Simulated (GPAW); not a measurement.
## Ca3BiN (Pm-3m): G0W0 on several meshes in GPAW

Aim: the GW shift of Ca3BiN (Pm-3m) against the k mesh.

Calculated with GPAW 26.7.0; LDA and many-body steps on it, plane waves.

### 1. The starting structure

Symmetry: Pm-3m, No. 221, cubic system. The conventional cell has a = 4.888 Å, b = 4.888 Å, c = 4.888 Å, α = 90.00°, β = 90.00°, γ = 90.00°. Nearest to Ca lie 2 N at 2.44 Å. Bi has 12 Ca at 3.46 Å nearest. Nearest to N lie 6 Ca at 2.44 Å. Farther neighbours and most contacts between anions are not listed.

As a file:

```cif
data_structure
_symmetry_space_group_name_H-M 'P 1'
_symmetry_Int_Tables_number 1
_cell_length_a 4.8884
_cell_length_b 4.8884
_cell_length_c 4.8884
_cell_angle_alpha 90.000
_cell_angle_beta 90.000
_cell_angle_gamma 90.000
_cell_volume 116.82
loop_
_atom_site_label
_atom_site_type_symbol
_atom_site_fract_x
_atom_site_fract_y
_atom_site_fract_z
_atom_site_occupancy
Ca1 Ca 0.00000 0.50000 0.50000 1
Ca2 Ca 0.50000 0.00000 0.50000 1
Ca3 Ca 0.50000 0.50000 0.00000 1
Bi4 Bi 0.00000 0.00000 0.00000 1
N5 N 0.50000 0.50000 0.50000 1
```

The cell and positions come from the Crystallography Open Database and are kept as given unless a step says otherwise. Spin-orbit coupling is left out unless a step names it.

### 2. Empty states on the mesh, 2×2×2 mesh, 403 bands

This step: GPAW 26.7.0; DFT, LDA, plane waves, PAW.

The sums over transitions need many empty states on a uniform mesh; this step solves for them.

run.py

```python
import json
import numpy as np
from gpaw.mpi import world
from gpaw import GPAW

calc = GPAW('gs.gpw').fixed_density(kpts={'size': (2, 2, 2), 'gamma': True},
    parallel={'domain': 1, 'band': 1},
    txt='nscf.txt')
calc.diagonalize_full_hamiltonian(nbands=403)
calc.write('full.gpw', mode='all')
res = {}
kpts = calc.get_ibz_k_points()
res['kpts'] = kpts
res['eigenvalues'] = [calc.get_eigenvalues(kpt=k) for k in range(len(kpts))]
res['n_electrons'] = calc.get_number_of_electrons()

if world.rank == 0:
    with open('result.json', 'w') as f:
        json.dump(res, f, default=lambda x: x.tolist())
```

The run is started by

```console
> mpirun -n 4 gpaw python run.py
```

Numbers of over 12 decimals in the logs are rounded to 6 here.

Output:

```text
Diagonalizing LCAO Hamiltonian
Converting LCAO to pw mode
convergence criteria:
- Maximum integral of absolute [eigenst]ate change: 4e-08 eV^2 / valence electron
maximum number of iterations: 100

SCF iterations
|iter     |     time |      energy | eigst |  dens |
|iter:   1|  |             | +1.60 |       |
|iter:   2|  |             | +0.48 |       |
|iter:   3|  |             | -0.29 |       |
[...]
|iter:  40|  |             | -7.16 |       |
|iter:  41|  |             | -7.36 |       |
|iter:  42|  |             | -7.53c|       |
SCF steps: 42
  __  _  _
 | _ |_)|_||  |
 |__||  | ||/\| - 26.7.0

Input parameters:
  mode=PW(ecut=600.0),
  convergence={'density': 1e-06, 'bands': -3},
  gpts=array([28, 28, 28]),
  kpts=MonkhorstPack(size=(2, 2, 2), gamma=True),
  maxiter=100,
  nbands=33,
  occupations=Occupations(name='fermi-dirac', width=0.001, fixmagmom=False),
  parallel={'domain': 1, 'band': 1},
  xc=XC(name='LDA')
Matrix size: 3887x3887
# Writing to full.gpw (mode='all')
  [... matrices ...]

timing:  # [seconds]
  Total: 43.159  # ━━━━━━━━━━━━━━━━━━━━━━━━━━━━━━━━━━━━━━━━━━━━━━━━━━━━━━━━━━
```

It took 56 s on 4 MPI ranks of Intel Xeon Platinum 8175M at 2.50GHz (Skylake/Cascade Lake), shared host; peak memory 4.6 GiB.

This step gave:

| Quantity | Value |
| --- | --- |
| gap | 0.3666 eV |
| k of the valence top | 0, 0, 0 |
| k of the conduction bottom | 0, 0, 0 |
| least direct gap | 0.3666 eV |
| k points computed | 4 |
| lowest point of the top converged band, above the valence top | 114.6341 eV |

On this mesh the gap is 0.367 eV.

### 3. 2×2×2

G0W0 replaces the xc potential by the self-energy, built once from these orbitals. Only a window of levels is corrected, while the sums run over the empty bands that the input names.

This step: G0W0 on LDA, plane waves, PAW.

run.py

```python
import json
import numpy as np
from gpaw.mpi import world
from gpaw.response.g0w0 import G0W0

gw = G0W0('full.gpw',
    filename='gw',
    kpts=[0],
    bands=(23, 27),
    ecut=39,
    nbands=64,
    integrate_gamma='WS',
    ppa=True)
gw.calculate()
res = {mode: {k: v for k, v in r.items() if k != 'sigma_eskwn'}
       for mode, r in gw.all_results.items()}

if world.rank == 0:
    with open('result.json', 'w') as f:
        json.dump(res, f, default=lambda x: x.tolist())
```

The run is started by

```console
> mpirun -n 4 gpaw python run.py
```

Output:

```text
Using integrator: PointIntegrator
FrequencyGridDescriptor(from 0.000+0.000j to 0.000+27.211j eV, 2 points)
Nonperiodic BCs:  [False False False]
Using integrator: PointIntegrator
FrequencyGridDescriptor(from 0.000+0.000j to 0.000+27.211j eV, 2 points)
Nonperiodic BCs:  [False False False]
  ___  _ _ _
 |   || | | |
 | | || | | |
 |__ ||_____|
 |___|

BZ k-points: Symmetries present (total): 48

  [... matrices ...]
8 k-points: 2 x 2 x 2 Monkhorst-Pack grid + [1/4,1/4,1/4]
4 k-points in the irreducible part of the Brillouin zone
       k-points in crystal coordinates                weights
   0:     0.00000000    0.00000000    0.00000000          1/8
   1:     0.50000000    0.00000000    0.00000000          3/8
   2:     0.50000000    0.50000000    0.00000000          3/8
   3:     0.50000000    0.50000000    0.50000000          1/8

Distributing spins, k-points and bands (1 x 1 x 4) over 4 processes
Number of blocks: 1

Quasi particle states:
k-points (IBZ indices): [0]
Band range: (23, 27)
  [... matrices ...]
Computational parameters:
Plane wave cut-off: 39 eV
Number of bands: 64
Coulomb cutoff: None
Broadening: 0.1 eV

fxc modes: GW
Kernel: RPA
Using Godby-Needs plasmon-pole approximation:
  Fitting energy: i*E0, E0 = 1.000 Hartree
Summing all q:

Calculating screened Coulomb potential
No Coulomb truncation
FrequencyGridDescriptor(from 0.000+0.000j to 0.000+27.211j eV, 2 points)
Removing empty qpoint cache files...

Calculating chi0 body with:
    Ground state adapter containing:
    Number of spins: 1
    Number of kpoints: 8
    Number of irreducible kpoints: 4
    Number of completely occupied states: 25
    Number of partially occupied states: 25
    Occupied states memory: 8.3740234375 M / cpu

    Linear response parametrization:
    q_c: [0.0, 0.0, 0.0]
    Number of frequency points: 2
    Planewave cutoff: 39.0
    Number of bands: 64
    Number of planewaves: 81
    Broadening (eta): 1e-06
    comm.size: 4
    kncomm.size: 4
    blockcomm.size: 1

    Memory estimate of potentially large arrays:
        chi0_wGG: 0.200226 M / cpu
Integrating chi0 body.

Symmetries of q_c:
    Direct symmetries (Uq -> q): 48
    Indirect symmetries (TUq -> q): 0
In total 48 allowed symmetries.

  [... matrices ...]
4 groups of equivalent kpoints. 50.0% reduction.

Integral kind: response function
Integrating chi0 head and wings.

Symmetries of q_c:
    Direct symmetries (Uq -> q): 48
    Indirect symmetries (TUq -> q): 0
In total 48 allowed symmetries.

  [... matrices ...]
4 groups of equivalent kpoints. 50.0% reduction.

Integral kind: response function wings

Calculating chi0 body with:
    Ground state adapter containing:
    Number of spins: 1
    Number of kpoints: 8
    Number of irreducible kpoints: 4
    Number of completely occupied states: 25
    Number of partially occupied states: 25
    Occupied states memory: 8.3740234375 M / cpu

    Linear response parametrization:
[... the further q-points ...]

Results:
f:      Occupation numbers
eps:     KS-eigenvalues [eV]
vxc:     KS vxc [eV]
exx:     Exact exchange [eV]
sigma:   Self-energies [eV]
dsigma:  Self-energy derivatives
Z:       Renormalization factors
qp:      QP-energies [eV]

k-point 0 (0): (0.000, 0.000, 0.000)                GW
band       f     eps     vxc     exx   sigma  dsigma       Z      qp
                                                                   GW
  23   1.000   5.940 -15.025 -17.144   2.956  -0.273   0.786   6.597
  24   1.000   5.940 -15.025 -17.144   2.959  -0.273   0.786   6.599
  25   0.000   6.306 -10.936  -5.671  -3.787  -0.246   0.802   7.492
  26   0.000   6.306 -10.936  -5.671  -3.787  -0.246   0.802   7.492
```

It took 11 s on 4 MPI ranks; peak memory 1.4 GiB.

This step gave:

* G0W0 gap on the points computed: 0.8930 eV
* least direct G0W0 gap on the computed points: 0.8930 eV
* Z at the valence top: 0.7857
* Z at the conduction bottom: 0.8025
* starting gap on the mesh: 0.3666 eV
* k of the valence top: 0, 0, 0
* k of the conduction bottom: 0, 0, 0

The gap on the mesh goes from 0.37 eV to 0.89 eV, a correction of +0.53 eV.

### 4. Empty states on the mesh, 4×4×4 mesh, 74 bands

This step: DFT, LDA, plane waves, PAW.

run.py

```python
import json
import numpy as np
from gpaw.mpi import world
from gpaw import GPAW

calc = GPAW('gs.gpw').fixed_density(kpts={'size': (4, 4, 4), 'gamma': True},
    nbands=86,
    convergence={'bands': 74},
    txt='nscf.txt')
calc.write('full.gpw', mode='all')
res = {}
kpts = calc.get_ibz_k_points()
res['kpts'] = kpts
res['eigenvalues'] = [calc.get_eigenvalues(kpt=k) for k in range(len(kpts))]
res['n_electrons'] = calc.get_number_of_electrons()

if world.rank == 0:
    with open('result.json', 'w') as f:
        json.dump(res, f, default=lambda x: x.tolist())
```

The run is started by

```console
> mpirun -n 4 gpaw python run.py
```

Output:

```text
Diagonalizing LCAO Hamiltonian
Converting LCAO to pw mode
convergence criteria:
- Maximum integral of absolute [eigenst]ate change: 4e-08 eV^2 / valence electron
maximum number of iterations: 100

SCF iterations
|iter     |     time |      energy | eigst |  dens |
|iter:   1|  |             | +3.56 |       |
|iter:   2|  |             | +2.22 |       |
|iter:   3|  |             | +0.99 |       |
[...]
|iter:   9|  |             | -5.78 |       |
|iter:  10|  |             | -6.77 |       |
|iter:  11|  |             | -7.50c|       |
SCF steps: 11
  __  _  _
 | _ |_)|_||  |
 |__||  | ||/\| - 26.7.0

Input parameters:
  mode=PW(ecut=600.0),
  convergence={'bands': 74},
  gpts=array([28, 28, 28]),
  kpts=MonkhorstPack(size=(4, 4, 4), gamma=True),
  maxiter=100,
  nbands=86,
  occupations=Occupations(name='fermi-dirac', width=0.001, fixmagmom=False),
  parallel={},
  xc=XC(name='LDA')
# Writing to full.gpw (mode='all')
  [... matrices ...]

timing:  # [seconds]
  Total: 0.108  # ━━━━━━━━━━━━━━━━━━━━━━━━━━━━━━━━━━━━━━━━━━━━━━━━━━━━━━━━━━━
```

Run time: 21 s. Hardware: 4 MPI ranks; peak memory 0.84 GiB.

This step gave:

| Property | Result |
| --- | --- |
| gap | 0.3666 eV |
| k of the valence top | 0, 0, 0 |
| k of the conduction bottom | 0, 0, 0 |
| least direct gap | 0.3666 eV |
| k points computed | 10 |
| lowest point of the top converged band, above the valence top | 22.57 eV |

On this mesh the gap is 0.367 eV.

### 5. 4×4×4

This step: G0W0 on LDA, plane waves, PAW.

run.py

```python
import json
import numpy as np
from gpaw.mpi import world
from gpaw.response.g0w0 import G0W0

gw = G0W0('full.gpw',
    filename='gw',
    kpts=[0],
    bands=(23, 27),
    ecut=39,
    nbands=64,
    integrate_gamma='WS',
    ppa=True)
gw.calculate()
res = {mode: {k: v for k, v in r.items() if k != 'sigma_eskwn'}
       for mode, r in gw.all_results.items()}

if world.rank == 0:
    with open('result.json', 'w') as f:
        json.dump(res, f, default=lambda x: x.tolist())
```

The run is started by

```console
> mpirun -n 4 gpaw python run.py
```

Output:

```text
Using integrator: PointIntegrator
FrequencyGridDescriptor(from 0.000+0.000j to 0.000+27.211j eV, 2 points)
Nonperiodic BCs:  [False False False]
Using integrator: PointIntegrator
FrequencyGridDescriptor(from 0.000+0.000j to 0.000+27.211j eV, 2 points)
Nonperiodic BCs:  [False False False]
  ___  _ _ _
 |   || | | |
 | | || | | |
 |__ ||_____|
 |___|

BZ k-points: Symmetries present (total): 48

  [... matrices ...]
64 k-points: 4 x 4 x 4 Monkhorst-Pack grid + [1/8,1/8,1/8]
10 k-points in the irreducible part of the Brillouin zone
       k-points in crystal coordinates                weights
   0:     0.00000000    0.00000000    0.00000000          1/64
   1:     0.25000000    0.00000000    0.00000000          6/64
   2:     0.25000000    0.25000000    0.00000000         12/64
[...]
8:     0.50000000    0.50000000    0.25000000          6/64
   9:     0.50000000    0.50000000    0.50000000          1/64

Distributing spins, k-points and bands (1 x 1 x 4) over 4 processes
Number of blocks: 1

Quasi particle states:
k-points (IBZ indices): [0]
Band range: (23, 27)
  [... matrices ...]
Computational parameters:
Plane wave cut-off: 39 eV
Number of bands: 64
Coulomb cutoff: None
Broadening: 0.1 eV

fxc modes: GW
Kernel: RPA
Using Godby-Needs plasmon-pole approximation:
  Fitting energy: i*E0, E0 = 1.000 Hartree
Summing all q:

Calculating screened Coulomb potential
No Coulomb truncation
FrequencyGridDescriptor(from 0.000+0.000j to 0.000+27.211j eV, 2 points)
Removing empty qpoint cache files...

Calculating chi0 body with:
    Ground state adapter containing:
    Number of spins: 1
    Number of kpoints: 64
    Number of irreducible kpoints: 10
    Number of completely occupied states: 25
    Number of partially occupied states: 25
    Occupied states memory: 8.3740234375 M / cpu

    Linear response parametrization:
    q_c: [0.0, 0.0, 0.0]
    Number of frequency points: 2
    Planewave cutoff: 39.0
    Number of bands: 64
    Number of planewaves: 81
    Broadening (eta): 1e-06
    comm.size: 4
    kncomm.size: 4
    blockcomm.size: 1

    Memory estimate of potentially large arrays:
        chi0_wGG: 0.200226 M / cpu
Integrating chi0 body.

Symmetries of q_c:
    Direct symmetries (Uq -> q): 48
    Indirect symmetries (TUq -> q): 0
In total 48 allowed symmetries.

  [... matrices ...]
10 groups of equivalent kpoints. 84.375% reduction.

Integral kind: response function
Integrating chi0 head and wings.

Symmetries of q_c:
    Direct symmetries (Uq -> q): 48
    Indirect symmetries (TUq -> q): 0
In total 48 allowed symmetries.

  [... matrices ...]
10 groups of equivalent kpoints. 84.375% reduction.

Integral kind: response function wings

Calculating chi0 body with:
    Ground state adapter containing:
    Number of spins: 1
    Number of kpoints: 64
    Number of irreducible kpoints: 10
    Number of completely occupied states: 25
    Number of partially occupied states: 25
    Occupied states memory: 8.3740234375 M / cpu

    Linear response parametrization:
[... the further q-points ...]

Results:
f:      Occupation numbers
eps:     KS-eigenvalues [eV]
vxc:     KS vxc [eV]
exx:     Exact exchange [eV]
sigma:   Self-energies [eV]
dsigma:  Self-energy derivatives
Z:       Renormalization factors
qp:      QP-energies [eV]

k-point 0 (0): (0.000, 0.000, 0.000)                GW
band       f     eps     vxc     exx   sigma  dsigma       Z      qp
                                                                   GW
  23   1.000   5.940 -15.025 -16.548   2.374  -0.274   0.785   6.608
  24   1.000   5.940 -15.025 -16.548   2.375  -0.274   0.785   6.608
  25   0.000   6.306 -10.936  -6.164  -3.350  -0.251   0.800   7.443
  26   0.000   6.306 -10.936  -6.164  -3.350  -0.251   0.800   7.443
```

Elapsed: 44 s, on 4 MPI ranks; peak memory 1.9 GiB.

This step gave:

- G0W0 gap on the points computed: 0.8352 eV
- least direct G0W0 gap on the computed points: 0.8352 eV
- Z at the valence top: 0.7847
- Z at the conduction bottom: 0.7996
- starting gap on the mesh: 0.3666 eV
- k of the valence top: 0, 0, 0
- k of the conduction bottom: 0, 0, 0

Against G0W0 in GPAW (2×2×2 mesh, 64 bands, screening to 39 eV, Godby-Needs plasmon pole), the gap moves by −0.058 eV.

### 6. The runs together

Times are wall times on 4 MPI ranks of Intel Xeon Platinum 8175M at 2.50GHz (Skylake/Cascade Lake), shared host, good to a factor of about two.

```tsv
run	mesh	bands	screening cutoff (eV)	DFT gap (eV)	gap on the mesh (eV)	direct (eV)	time
2×2×2	2×2×2	64	39	0.367	0.893	0.893	11 s
4×4×4	4×4×4	64	39	0.367	0.835	0.835	44 s
```

### 7. What came out

```
2×2×2        : 0.893 eV
4×4×4        : 0.835 eV
known limits : not at the basis limit; model gap, bands may invert with spin-orbit coupling; no spin-orbit coupling; coarse k mesh
```

**Reading.** 4×4×4: −0.058 eV against 2×2×2. Bands and cutoff are finite, so the gap is not at the basis limit. The miss can reach some tenths of an eV and take either sign; the mesh is an error of its own. These stock PAW sets were not made for GW. In the G0W0 runs levels were corrected at 1 k point alone, so a gap called «on the mesh» is the least over those, and an edge elsewhere would be missed. The 2×2×2 mesh is coarse for this cell, which bears on the long-range parts of exchange and screening. Mesh or cutoff lie under what a gap needs, so these runs test behaviour and cost; their gaps are not to be quoted. Where an edge is built on 6p states of lead, bismuth or thallium, scalar-relativistic gaps usually stand too wide, by a few tenths to over one eV. With atoms this heavy and so narrow a gap, spin-orbit coupling can invert the bands. These scalar-relativistic gaps are then model values, not to be set against experiment, and a spin-orbit change taken from DFT can't simply be added.

[Paths, hosts, dates, memory and timing lines, banners, echoed tables and standing remarks are left out of the program output.]

[Logs are printed without paths, hosts, clocks, repeated set-up lines and the standing remarks that a program may print on its own settings, such as how far it seeks lower states.]

[Runs of the session that timed out or met a known fault of the program may be left out.]

[Hosts, paths, dates, database ids (printed as entryN), source tags and the programs' standing remarks are cut or masked in the printed files.]
